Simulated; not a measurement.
# LaNbO4 (C2/c): the HSE06 gap against the k mesh of the hybrid

Wanted: the cheapest k mesh of the hybrid that holds the HSE06 gap of LaNbO4 (C2/c).

Method: DFT, HSE06, plane waves, PAW.

Most raw output is cut from this account.

**1. The structure**

The structure is monoclinic, space group C2/c (No. 15). The conventional cell has a = 7.342 Å, b = 11.519 Å, c = 5.201 Å, α = 90.00°, β = 130.91°, γ = 90.00°. Nearest to La lie 8 O at 2.45 to 2.55 Å. Nearest to Nb lie 4 O at 1.85 to 1.91 Å. O has 1 Nb at 1.85 Å and 2 La at 2.45 to 2.52 Å nearest. Nearest to O lie 2 Nb at 1.91 to 2.50 Å and 2 La at 2.49 to 2.55 Å. Farther neighbours and most contacts between anions are not listed.

As a file:

```cif
data_structure
_symmetry_space_group_name_H-M 'P 1'
_symmetry_Int_Tables_number 1
_cell_length_a 6.8298
_cell_length_b 6.8298
_cell_length_c 5.2013
_cell_angle_alpha 110.606
_cell_angle_beta 110.606
_cell_angle_gamma 114.977
_cell_volume 166.22
loop_
_atom_site_label
_atom_site_type_symbol
_atom_site_fract_x
_atom_site_fract_y
_atom_site_fract_z
_atom_site_occupancy
La1 La 0.62998 0.37002 0.25000 1
La2 La 0.37002 0.62998 0.75000 1
Nb3 Nb 0.10210 0.89790 0.25000 1
Nb4 Nb 0.89790 0.10210 0.75000 1
O5 O 0.05525 0.64923 0.34152 1
O6 O 0.35077 0.94475 0.15848 1
O7 O 0.94475 0.35077 0.65848 1
O8 O 0.64923 0.05525 0.84152 1
O9 O 0.79536 0.73160 0.81300 1
O10 O 0.26840 0.20464 0.68700 1
O11 O 0.20464 0.26840 0.18700 1
O12 O 0.73160 0.79536 0.31300 1
```

Geometry: measured cell, ions relaxed with LDA. The runs that relaxed it are not among those shown. Spin-orbit coupling is left out unless a step names it. The default PAW set here is soft_2. Its files were made with PBE.

**2. k mesh of the hybrid: 2×2×2**

File input.yaml:

```yaml
crystal:
  lattice:
    - [3.6708003299, -5.7595, 0.0]
    - [3.6708003299, 5.7595, 0.0]
    - [-3.4059400324, 0.0, 3.931042379]
  atoms:
    - { symbol: La, position: [0.6299844719, 0.3700155281, 0.25] }
    - { symbol: La, position: [0.3700155281, 0.6299844719, 0.75] }
    - { symbol: Nb, position: [0.1021045416, 0.8978954584, 0.25] }
    - { symbol: Nb, position: [0.8978954584, 0.1021045416, 0.75] }
    - { symbol: O, position: [0.0552478889, 0.6492337013, 0.3415243402] }
    - { symbol: O, position: [0.3507662987, 0.9447521111, 0.1584756598] }
    - { symbol: O, position: [0.9447521111, 0.3507662987, 0.6584756598] }
    - { symbol: O, position: [0.6492337013, 0.0552478889, 0.8415243402] }
    - { symbol: O, position: [0.7953590848, 0.7316029856, 0.8130016407] }
    - { symbol: O, position: [0.2683970144, 0.2046409152, 0.6869983593] }
    - { symbol: O, position: [0.2046409152, 0.2683970144, 0.1869983593] }
    - { symbol: O, position: [0.7316029856, 0.7953590848, 0.3130016407] }
kpoints:
  mp_grid: { grid: [2, 2, 2] }
  band_path:
    path:
      - [0.0, 0.0, 0.0]
      - [0.0, 0.0, 0.5]
      - [-0.33158348, 0.33158348, 0.5]
      - [-0.66841652, -0.33158348, 0.5]
      - [-0.5, -0.5, 0.5]
      - [-0.5, 0.5, 0.0]
      - [-0.5, 0.0, 0.5]
      - [-0.5, 0.0, 0.0]
    npoints: 1
hamiltonian:
  xc: hse06
scf:
  occupations: { method: fixed }
  n_extra_bands: 8
output:
  eigenvalues: true
```

The run is started by

```sh
$ dft run input.yaml --threads 24 --pin off --max-ram 82944MiB --backend cuda --events-out ev --progress --plain --runs-dir out --devices 1 --max-vram 78GiB
```

The job ended after 7.2 s (1 × NVIDIA GB200 (shared by 2 runs) with 24 threads of Arm Neoverse V2, shared host; peak memory 1.4 GiB; 28 s of CPU time).

This step gave:

- gap: 5.238 eV
- valence top at: Γ
- conduction bottom at: Y
- least direct gap: 5.400 eV
- exact-exchange fraction: 0.25

The gap is indirect, with the least direct gap 0.16 eV higher.

**3. k mesh of the hybrid: 2×2×4**

Edit input.yaml of step 2 so:

```diff
@@ -19,3 +19,3 @@
 kpoints:
-  mp_grid: { grid: [2, 2, 2] }
+  mp_grid: { grid: [2, 2, 4] }
   band_path:
```

Wall time 8.9 s (1 × NVIDIA GB200 (shared by 2 runs) with 24 threads); peak memory 1.5 GiB.

Numbers from this step:

| Property | Result |
| --- | --- |
| gap | 5.235 eV |
| valence top at | Γ |
| conduction bottom at | Y |
| least direct gap | 5.395 eV |

The gap is 5.235 eV, −0.004 eV from the run before at this level.

**4. k mesh of the hybrid: 4×4×6**

Edit input.yaml of step 3 so:

```diff
@@ -19,3 +19,3 @@
 kpoints:
-  mp_grid: { grid: [2, 2, 4] }
+  mp_grid: { grid: [4, 4, 6] }
   band_path:
```

Elapsed: 27 s, on 1 × NVIDIA GB200 (shared by 2 runs) with 24 threads; peak memory 2.2 GiB; 3.5 min of CPU time.

This step gave:

```yaml
gap: 5.235 eV
valence_top_at: Γ
conduction_bottom_at: Y
least_direct_gap: 5.394 eV
```

The gap is 5.235 eV, as in the run before at this level.

**5. The series**

Differences are against the last row; a negative gap means that bands overlap, and a run with a band path holds that path's time. Times are wall times on 1 × NVIDIA GB200 (shared by 2 runs) with 24 threads of Arm Neoverse V2, shared host, good to a factor of about two.

```
k mesh of the hybrid  gap (eV)  direct gap (eV)  gap error (eV)  energy error (meV/atom)  irreducible k   time
               2×2×2     5.238            5.400          +0.004                     +0.6              6  7.2 s
               2×2×4     5.235            5.395          +0.000                     +0.1              9  8.9 s
               4×4×6     5.235            5.394          +0.000                     +0.0             34   27 s
```

**6. What came out**

```yaml
2x2x2: 5.238 eV
2x2x4: 5.235 eV
4x4x6: 5.235 eV
```

What this shows: The gap holds to 0.02 eV from 2×2×2 on, the cheapest setting tried. At 2×2×2 the gap is off by +0.004 eV and the energy by +1 meV/atom. The gap is read over the mesh and added points near the edges, so meshes differ mainly through the density and, for a hybrid, the exchange operator.

[Paths, hosts, dates, memory and timing lines, banners, echoed tables and standing remarks are left out of the program output.]

[Logs are printed without paths, hosts, clocks, repeated set-up lines and the standing remarks that a program may print on its own settings, such as how far it seeks lower states.]

[Runs of the session that timed out or met a known fault of the program may be left out.]

[Cells called generated may have been cut or substituted from an entry of the Crystallography Open Database or the Materials Project.]

[Hosts, paths, dates, database ids (printed as entryN), source tags and the programs' standing remarks are cut or masked in the printed files.]
